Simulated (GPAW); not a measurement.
# BP (P6_3mc): G0W0 with GPAW, start to end

Aim: the G0W0 gap of BP (P6_3mc) on LDA, step by step.

Main program and level: GPAW 26.7.0; LDA and many-body steps on it, plane waves.

### 1. Starting point

It takes space group P6_3mc (No. 186, hexagonal). The conventional cell has a = 3.188 Å, b = 3.188 Å, c = 5.290 Å, α = 90.00°, β = 90.00°, γ = 120.00°. Nearest to B lie 4 P at 1.96 to 1.98 Å. P has 4 B at 1.96 to 1.98 Å nearest. Farther neighbours are not listed.

The cell and positions are those that the Materials Project relaxed with its own functionals (PBE, PBE+U or r2SCAN), kept fixed. This is not the form that BP usually takes at ambient conditions.

### 2. Ground state

This step: GPAW 26.7.0; DFT, LDA, plane waves, PAW.

The ground-state density comes first.

Input file run.py:

```python
import json
import numpy as np
from gpaw.mpi import world
from ase import Atoms
from gpaw import GPAW, PW, FermiDirac

atoms = Atoms(['B', 'B', 'P', 'P'],
    cell=[[3.1883156361, 0.0000000000, 0.0000000000],
      [-1.5941578181, 2.7611623362, 0.0000000000],
      [0.0000000000, 0.0000000000, 5.2900735300]],
    scaled_positions=[[0.6666666667, 0.3333333333, 0.5004073400],
      [0.3333333333, 0.6666666667, 0.0004073400],
      [0.6666666667, 0.3333333333, 0.8745926600],
      [0.3333333333, 0.6666666667, 0.3745926600]],
    pbc=(True, True, True))
calc = GPAW(mode=PW(600),
    xc='LDA',
    kpts={'size': (9, 9, 4), 'gamma': True},
    occupations=FermiDirac(0.001),
    nbands=-8,
    convergence={'density': 1e-6, 'bands': -3},
    maxiter=100,
    txt='gs.txt')
atoms.calc = calc
res = {'energy': atoms.get_potential_energy()}
kpts = calc.get_ibz_k_points()
res['kpts'] = kpts
res['eigenvalues'] = [calc.get_eigenvalues(kpt=k) for k in range(len(kpts))]
res['n_electrons'] = calc.get_number_of_electrons()
calc.write('gs.gpw')

if world.rank == 0:
    with open('result.json', 'w') as f:
        json.dump(res, f, default=lambda x: x.tolist())
```

The run is started by

```
$ mpirun -n 4 gpaw python run.py
```

Log:

```text
__  _  _
 | _ |_)|_||  |
 |__||  | ||/\| - 26.7.0

Input parameters:
  mode=PW(ecut=600.0),
  convergence={'density': 1e-06, 'bands': -3},
  kpts=MonkhorstPack(size=(9, 9, 4), gamma=True),
  maxiter=100,
  nbands=-8,
  occupations=Occupations(name='fermi-dirac', width=0.001, fixmagmom=False),
  xc=XC(name='LDA')
  [... matrices ...]
Diagonalizing LCAO Hamiltonian
Converting LCAO to pw mode

           P

        P  B

        B

Atoms  # Å, Bohr magnetons
|   | symbol |         x |        y |        z |    initial magnetic moments |
| 0 |      B |  1.594158 | 0.920387 | 2.647192 | ( 0.0000,  0.0000,  0.0000) |
| 1 |      B | -0.000000 | 1.840775 | 0.002155 | ( 0.0000,  0.0000,  0.0000) |
| 2 |      P |  1.594158 | 0.920387 | 4.626659 | ( 0.0000,  0.0000,  0.0000) |
| 3 |      P | -0.000000 | 1.840775 | 1.981623 | ( 0.0000,  0.0000,  0.0000) |

Unit cell  # Å
| periodic |         x |        y |        z |  lengths |     angles |
|      yes |  3.188316 | 0.000000 | 0.000000 | 3.188316 |  90.000000 |
|      yes | -1.594158 | 2.761162 | 0.000000 | 3.188316 |  90.000000 |
|      yes |  0.000000 | 0.000000 | 5.290074 | 5.290074 | 120.000000 |

Number of symmetries: 6
Symmetry operations  # r_c * U_cc + t_c -> r_c
|   | kind |            matrix            |
| 0 |  σ   |  1, 1, 0,  0,-1, 0,  0, 0, 1 |
| 1 |  E   |  1, 0, 0,  0, 1, 0,  0, 0, 1 |
| 2 |  C3  |  0, 1, 0, -1,-1, 0,  0, 0, 1 |
| 3 |  σ   |  0,-1, 0, -1, 0, 0,  0, 0, 1 |
| 4 |  σ   | -1, 0, 0,  1, 1, 0,  0, 0, 1 |
| 5 |  C3  | -1,-1, 0,  1, 0, 0,  0, 0, 1 |

BZ-sampling:
  Number of BZ points: 324
  Number of IBZ points: 43

  Monkhorst-Pack size: [9, 9, 4]
  Monkhorst-Pack shift: [0.0, 0.0, 0.125]

K-points  # in reciprocal-cell coordinates
|     |                                coordinates |     weight |
|   0 | (  0.00000000,   0.00000000,   0.00000000) | 0.00308642 |
|   1 | (  0.00000000,   0.00000000,   0.25000000) | 0.00617284 |
|   2 | (  0.00000000,   0.00000000,   0.50000000) | 0.00308642 |
|   3 | (  0.11111111,   0.00000000,  -0.25000000) | 0.01851852 |
|   4 | (  0.11111111,   0.00000000,   0.00000000) | 0.01851852 |
|   5 | (  0.11111111,   0.00000000,   0.25000000) | 0.01851852 |
|   6 | (  0.11111111,   0.00000000,   0.50000000) | 0.01851852 |
|   7 | (  0.22222222,  -0.11111111,   0.00000000) | 0.01851852 |
|   8 | (  0.22222222,  -0.11111111,   0.25000000) | 0.03703704 |
|   9 | (  0.22222222,  -0.11111111,   0.50000000) | 0.01851852 |
| ... |                                            |            |
|  42 | (  0.44444444,   0.44444444,   0.50000000) | 0.01851852 |

Plane wave coefficients: 1569
Cutoff: 600.0 eV

Spin-components: 1 (collinear spins)
Bands:           16
Projectors:      20
Spin-degeneracy: 2
Datatype:        complex128

  Storage: CPU
  Wave functions: 16_875_264 bytes (4_218_816 per core)
  Projectors: 24_258_192 bytes (6_064_548 per core)
  [... matrices ...]
Parallelization:
  kpt:    4
  domain: 1
  band:   1

Density:
  Valence electrons: 16.0
  Components: 1
  Grid points: [20 20 30]
  Charge: 0.0  # |e|

Potential:
  Grid points: [20 20 30]

species:
  B:
    name:    Boron
    Z:       5.0
    valence: 3
    core:    2
    charge:  0.0  # [|e|]
    compensation charges:
      type: gauss
      rc: 0.20  # [Å]
      lmax: 2
    cutoffs:
      filter: 1.14  # [Å]
      core: 1.42  # [Å]
    projectors
    | kind |    occ | energy [eV] | rcut [Å] |
    |   2s |  2.000 |      -9.383 |    0.635 |
    |   2p |  1.000 |      -3.714 |    0.635 |
    |    s |        |      17.828 |    0.635 |
    |    p |        |      23.498 |    0.635 |
    |    d |        |       0.000 |    0.635 |

    Using partial waves for B as LCAO basis

  P:
    name:    Phosphorus
    Z:       15.0
    valence: 5
    core:    10
    charge:  0.0  # [|e|]
    compensation charges:
      type: gauss
      rc: 0.30  # [Å]
      lmax: 2
    cutoffs:
      filter: 1.69  # [Å]
      core: 1.81  # [Å]
    projectors
    | kind |    occ | energy [eV] | rcut [Å] |
    |   3s |  2.000 |     -14.015 |    0.953 |
    |   3p |  3.000 |      -5.596 |    0.953 |
    |    s |        |      13.197 |    0.953 |
    |    p |        |      21.615 |    0.953 |
    |    d |        |       0.000 |    0.953 |

    Using partial waves for P as LCAO basis

Reference energy: -19870.440183  # eV

eigensolver:
  PPCG
  Converge bands: -3
  niter=2

density mixing:
  MSR1-Mixer
  Pratt-step length: 0.05
  Maximum mixing coefficient: 0.75
  Old densities: 10
  SVD Regularization: 0.005
  Good broyden scale: 1.0
  Trust region scale: 1.0
  Backstep threshold: 4.0
  History deletion threshold: 6.0
  Fourier metric: weight=20.0, sigma=0.015

occupation numbers:
  Fermi-Dirac:
    width: 0.0010  # eV

poisson solver:
  ecut: 4800.0  # eV

xc functional:
  name: None

Initialization done in: 1.126 s

convergence criteria:
- Maximum integral of absolute [dens]ity change: 1e-06 electrons / valence electron
- Maximum [total energy] change in last 3 cyles: 0.0005 eV / valence electron
- Maximum integral of absolute [eigenst]ate change: 4e-08 eV^2 / valence electron
maximum number of iterations: 100

SCF iterations
|iter     |     time |      energy | eigst |  dens |
|iter:   1|  |  -30.142434 | +1.04 |       |
|iter:   2|  |  -29.887194 | -0.57 | -0.69 |
|iter:   3|  |  -28.698069 | -0.70 | -0.73 |
|iter:   4|  |  -28.678485 | -2.14 | -1.44 |
|iter:   5|  |  -28.677928 | -3.05 | -1.95 |
|iter:   6|  |  -28.677934c| -4.19 | -2.55 |
|iter:   7|  |  -28.677935c| -5.29 | -3.69 |
|iter:   8|  |  -28.677935c| -6.11 | -4.22 |
|iter:   9|  |  -28.677935c| -6.84 | -5.31 |
|iter:  10|  |  -28.677935c| -7.68c| -6.12c|

Converged in 10 steps
SCF loop duration: 3.926 s (0.393 s/step)
Energy contributions relative to reference atoms: (reference = -19870.440183)
  [... matrices ...]
Energy contributions:
  Kinetic:          27.733288
  Coulomb:         -23.979757
  Zero:             -0.049402
  External:          0.000000
  Xc:              -32.382065
  Entropy:          -0.000000
  Spinorbit:         0.000000
  ----------------------------
  Free energy:     -28.677935
  Extrapolated:    -28.677935

dipole moment: (0.000002, 0.000004, -3.976527)  # |e|*Ang

Fermi level: 9.110
Eigenvalues  # (at kpt = [0.000, 0.000, 0.000])
| band index |      eig [eV] | occ [0-2] |
|          0 |        -7.397 |     2.000 |
|          1 |        -4.153 |     2.000 |
|          2 |        -1.008 |     2.000 |
|          3 |         6.238 |     2.000 |
|          4 |         6.238 |     2.000 |
|          5 |         7.909 |     2.000 |
|          6 |         8.347 |     2.000 |
|          7 |         8.347 |     2.000 |
|          8 |        11.067 |     0.000 |
|          9 |        11.067 |     0.000 |
|         10 |        11.514 |     0.000 |
|         11 |        11.559 |     0.000 |
|         12 |        14.078 |     0.000 |
|         13 |        14.078 |     0.000 |
|         14 |        16.138 |     0.000 |
|         15 |        17.593 |     0.000 |

Gap: 0.910 eV
Transition (v -> c):
  (s=0, k=0, n=7, [0.00, 0.00, 0.00]) -> (s=0, k=22, n=8, [0.33, 0.33, 0.00])
Direct/indirect transitions are different
Direct gap: 2.720 eV
Transition at: (s=0, k=0, n=7, [0.00, 0.00, 0.00])
# Writing to gs.gpw (mode='')
  [... matrices ...]
```

Wall time 6.9 s (4 MPI ranks of Arm Neoverse V1, shared host); peak memory 0.64 GiB.

Numbers from this step:

```yaml
total_energy: -28.68 eV
gap: 0.9095 eV
k_of_the_valence_top: 0, 0, 0
k_of_the_conduction_bottom: 0.3333, 0.3333, 0
least_direct_gap: 2.720 eV
```

The gap is indirect, with the least direct gap 1.81 eV higher.

### 3. Bands along the symmetry lines

The cheap functional maps the bands first; the places of the edges decide which points the dearer methods must see.

Input file run.py:

```python
import json
import numpy as np
from gpaw.mpi import world
from gpaw import GPAW

path = [[0.000000, 0.000000, 0.000000],
    [0.062500, 0.000000, 0.000000],
    [0.125000, 0.000000, 0.000000],
    [0.187500, 0.000000, 0.000000],
    [0.250000, 0.000000, 0.000000],
    [0.312500, 0.000000, 0.000000],
    [0.375000, 0.000000, 0.000000],
    [0.437500, 0.000000, 0.000000],
    [0.500000, 0.000000, 0.000000],
    [0.479167, 0.041667, 0.000000],
    [0.458333, 0.083333, 0.000000],
    [0.437500, 0.125000, 0.000000],
    [0.416667, 0.166667, 0.000000],
    [0.395833, 0.208333, 0.000000],
    [0.375000, 0.250000, 0.000000],
    [0.354167, 0.291667, 0.000000],
    [0.333333, 0.333333, 0.000000],
    [0.291667, 0.291667, 0.000000],
    [0.250000, 0.250000, 0.000000],
    [0.208333, 0.208333, 0.000000],
    [0.166667, 0.166667, 0.000000],
    [0.125000, 0.125000, 0.000000],
    [0.083333, 0.083333, 0.000000],
    [0.041667, 0.041667, 0.000000],
    [0.000000, 0.000000, 0.000000],
    [0.000000, 0.000000, 0.062500],
    [0.000000, 0.000000, 0.125000],
    [0.000000, 0.000000, 0.187500],
    [0.000000, 0.000000, 0.250000],
    [0.000000, 0.000000, 0.312500],
    [0.000000, 0.000000, 0.375000],
    [0.000000, 0.000000, 0.437500],
    [0.000000, 0.000000, 0.500000],
    [0.062500, 0.000000, 0.500000],
    [0.125000, 0.000000, 0.500000],
    [0.187500, 0.000000, 0.500000],
    [0.250000, 0.000000, 0.500000],
    [0.312500, 0.000000, 0.500000],
    [0.375000, 0.000000, 0.500000],
    [0.437500, 0.000000, 0.500000],
    [0.500000, 0.000000, 0.500000],
    [0.479167, 0.041667, 0.500000],
    [0.458333, 0.083333, 0.500000],
    [0.437500, 0.125000, 0.500000],
    [0.416667, 0.166667, 0.500000],
    [0.395833, 0.208333, 0.500000],
    [0.375000, 0.250000, 0.500000],
    [0.354167, 0.291667, 0.500000],
    [0.333333, 0.333333, 0.500000],
    [0.291667, 0.291667, 0.500000],
    [0.250000, 0.250000, 0.500000],
    [0.208333, 0.208333, 0.500000],
    [0.166667, 0.166667, 0.500000],
    [0.125000, 0.125000, 0.500000],
    [0.083333, 0.083333, 0.500000],
    [0.041667, 0.041667, 0.500000],
    [0.000000, 0.000000, 0.500000],
    [0.500000, 0.000000, 0.500000],
    [0.500000, 0.000000, 0.437500],
    [0.500000, 0.000000, 0.375000],
    [0.500000, 0.000000, 0.312500],
    [0.500000, 0.000000, 0.250000],
    [0.500000, 0.000000, 0.187500],
    [0.500000, 0.000000, 0.125000],
    [0.500000, 0.000000, 0.062500],
    [0.500000, -0.000000, 0.000000],
    [0.333333, 0.333333, 0.500000],
    [0.333333, 0.333333, 0.437500],
    [0.333333, 0.333333, 0.375000],
    [0.333333, 0.333333, 0.312500],
    [0.333333, 0.333333, 0.250000],
    [0.333333, 0.333333, 0.187500],
    [0.333333, 0.333333, 0.125000],
    [0.333333, 0.333333, 0.062500],
    [0.333333, 0.333333, 0.000000]]
calc = GPAW('gs.gpw').fixed_density(kpts=path,
    symmetry='off',
    nbands=18,
    convergence={'bands': 14},
    txt='bands.txt')
res = {}
kpts = calc.get_ibz_k_points()
res['kpts'] = kpts
res['eigenvalues'] = [calc.get_eigenvalues(kpt=k) for k in range(len(kpts))]
res['n_electrons'] = calc.get_number_of_electrons()

if world.rank == 0:
    with open('result.json', 'w') as f:
        json.dump(res, f, default=lambda x: x.tolist())
```

The run is started by

```
$ mpirun -n 4 gpaw python run.py
```

Log:

```text
Diagonalizing LCAO Hamiltonian
Converting LCAO to pw mode
convergence criteria:
- Maximum integral of absolute [eigenst]ate change: 4e-08 eV^2 / valence electron
maximum number of iterations: 100

SCF iterations
|iter     |     time |      energy | eigst |  dens |
|iter:   1|  |             | +1.10 |       |
|iter:   2|  |             | -0.28 |       |
|iter:   3|  |             | -1.29 |       |
[...]
|iter:   8|  |             | -6.38 |       |
|iter:   9|  |             | -7.07 |       |
|iter:  10|  |             | -7.71c|       |
SCF steps: 10
  __  _  _
 | _ |_)|_||  |
 |__||  | ||/\| - 26.7.0

Input parameters:
  mode=PW(ecut=600.0),
  convergence={'bands': 14},
  gpts=array([20, 20, 30]),
  kpts=KPoints(kpts=array([[ 0.      ,  0.      ,  0.      ],
         [ 0.0625  ,  0.      ,  0.      ],
         [ 0.125   ,  0.      ,  0.      ],
         [ 0.1875  ,  0.      ,  0.      ],
[...]
[ 0.479167,  0.041667,  0.      ],
         [ 0.458333,  0.083333,  0.      ],
[...]
[ 0.416667,  0.166667,  0.      ],
[...]
[ 0.5     ,  0.      ,  0.0625  ],
         [ 0.5     , -0.      ,  0.      ],
[...]
[ 0.333333,  0.333333,  0.125   ],
         [ 0.333333,  0.333333,  0.0625  ],
         [ 0.333333,  0.333333,  0.      ]])),
  maxiter=100,
  nbands=18,
  occupations=Occupations(name='fermi-dirac', width=0.001, fixmagmom=False),
  parallel={},
  symmetry=Symmetry(point_group=False, time_reversal=False),
  xc=XC(name='LDA')
  [... matrices ...]
timing:  # [seconds]
  Total: 0.028  # ━━━━━━━━━━━━━━━━━━━━━━━━━━━━━━━━━━━━━━━━━━━━━━━━━━━━━━━━━━━
```

Run time: 9.3 s. Hardware: 4 MPI ranks; peak memory 0.71 GiB; 37 s of CPU time.

Numbers from this step:

* gap: 0.9095 eV
* k of the valence top: 0, 0, 0
* k of the conduction bottom: 0.3333, 0.3333, 0
* least direct gap: 2.720 eV

The gap is 0.910 eV, as in the run before at this level.

The electronic bands at the labelled points (eV, zero at the top of the highest filled band; v1 is the highest filled band, c1 the lowest empty one):

```
    point     v4     v3     v2     v1    c1    c2    c3    c4
        Γ  -2.11  -0.44   0.00   0.00  2.72  2.72  3.17  3.21
  halfway  -3.52  -3.48  -1.87  -1.25  1.87  3.97  4.35  5.23
        M  -6.41  -4.35  -4.26  -2.06  1.12  3.69  4.43  4.65
  halfway  -6.45  -5.60  -4.35  -3.51  1.89  3.55  5.98  6.71
        K  -7.30  -5.03  -5.03  -4.82  0.91  7.27  7.27  7.57
  halfway  -4.80  -3.82  -2.25  -2.10  3.05  3.73  4.52  5.25
        Γ  -2.11  -0.44   0.00   0.00  2.72  2.72  3.17  3.21
  halfway  -1.89  -1.89  -0.47  -0.47  3.17  3.17  3.35  3.73
        A  -1.28  -1.28  -1.28  -1.28  3.67  3.67  4.12  4.12
  halfway  -4.05  -4.05  -2.60  -2.60  2.58  2.58  5.23  5.23
        L  -3.44  -3.44  -3.32  -3.32  2.11  2.11  2.65  2.65
  halfway  -5.18  -5.18  -3.02  -3.02  2.81  2.81  4.34  4.34
        H  -6.51  -6.51  -2.85  -2.85  3.12  3.12  4.77  4.77
  halfway  -3.98  -3.98  -3.63  -3.63  3.77  3.77  4.96  4.96
        A  -1.28  -1.28  -1.28  -1.28  3.67  3.67  4.12  4.12
jump to L  -3.44  -3.44  -3.32  -3.32  2.11  2.11  2.65  2.65
  halfway  -5.13  -4.11  -3.36  -2.56  1.39  2.54  3.56  5.18
        M  -6.41  -4.35  -4.26  -2.06  1.12  3.69  4.43  4.65
jump to H  -6.51  -6.51  -2.85  -2.85  3.12  3.12  4.77  4.77
  halfway  -7.27  -5.45  -3.90  -3.90  2.11  4.71  4.71  7.21
        K  -7.30  -5.03  -5.03  -4.82  0.91  7.27  7.27  7.57
```

### 4. Empty states on the mesh, 3×3×2 mesh, 115 bands

The sums over transitions need many empty states on a uniform mesh; this step solves for them.

Input file run.py:

```python
import json
import numpy as np
from gpaw.mpi import world
from gpaw import GPAW

calc = GPAW('gs.gpw').fixed_density(kpts={'size': (3, 3, 2), 'gamma': True},
    parallel={'domain': 1, 'band': 1},
    txt='nscf.txt')
calc.diagonalize_full_hamiltonian(nbands=115)
calc.write('full.gpw', mode='all')
res = {}
kpts = calc.get_ibz_k_points()
res['kpts'] = kpts
res['eigenvalues'] = [calc.get_eigenvalues(kpt=k) for k in range(len(kpts))]
res['n_electrons'] = calc.get_number_of_electrons()

if world.rank == 0:
    with open('result.json', 'w') as f:
        json.dump(res, f, default=lambda x: x.tolist())
```

The run is started by

```
$ mpirun -n 4 gpaw python run.py
```

Log:

```text
Diagonalizing LCAO Hamiltonian
Converting LCAO to pw mode
convergence criteria:
- Maximum integral of absolute [eigenst]ate change: 4e-08 eV^2 / valence electron
maximum number of iterations: 100

SCF iterations
|iter     |     time |      energy | eigst |  dens |
|iter:   1|  |             | +1.05 |       |
|iter:   2|  |             | -0.60 |       |
|iter:   3|  |             | -1.18 |       |
[...]
|iter:   9|  |             | -6.17 |       |
|iter:  10|  |             | -6.87 |       |
|iter:  11|  |             | -7.64c|       |
SCF steps: 11
  __  _  _
 | _ |_)|_||  |
 |__||  | ||/\| - 26.7.0

Input parameters:
  mode=PW(ecut=600.0),
  convergence={'density': 1e-06, 'bands': -3},
  gpts=array([20, 20, 30]),
  kpts=MonkhorstPack(size=(3, 3, 2), gamma=True),
  maxiter=100,
  nbands=16,
  occupations=Occupations(name='fermi-dirac', width=0.001, fixmagmom=False),
  parallel={'domain': 1, 'band': 1},
  xc=XC(name='LDA')
Matrix size: 1533x1533
# Writing to full.gpw (mode='all')
  [... matrices ...]

timing:  # [seconds]
  Total: 8.118  # ━━━━━━━━━━━━━━━━━━━━━━━━━━━━━━━━━━━━━━━━━━━━━━━━━━━━━━━━━━━
```

It took 12 s on 4 MPI ranks; peak memory 1.2 GiB.

This step gave:

```yaml
gap: 0.9095 eV
k_of_the_valence_top: 0, 0, 0
k_of_the_conduction_bottom: 0.3333, 0.3333, 0
least_direct_gap: 2.720 eV
k_points_computed: 6
lowest_point_of_the_top_converged_band_above_the_valence_top: 83.3710 eV
```

On this mesh the gap is 0.910 eV.

(Part 1 of 2 ends here.)

[Paths, hosts, dates, memory and timing lines, banners, echoed tables and standing remarks are left out of the program output.]

[Logs are printed without paths, hosts, clocks, repeated set-up lines and the standing remarks that a program may print on its own settings, such as how far it seeks lower states.]

[Runs of the session that timed out or met a known fault of the program may be left out.]

[Hosts, paths, dates, database ids (printed as entryN), source tags and the programs' standing remarks are cut or masked in the printed files.]
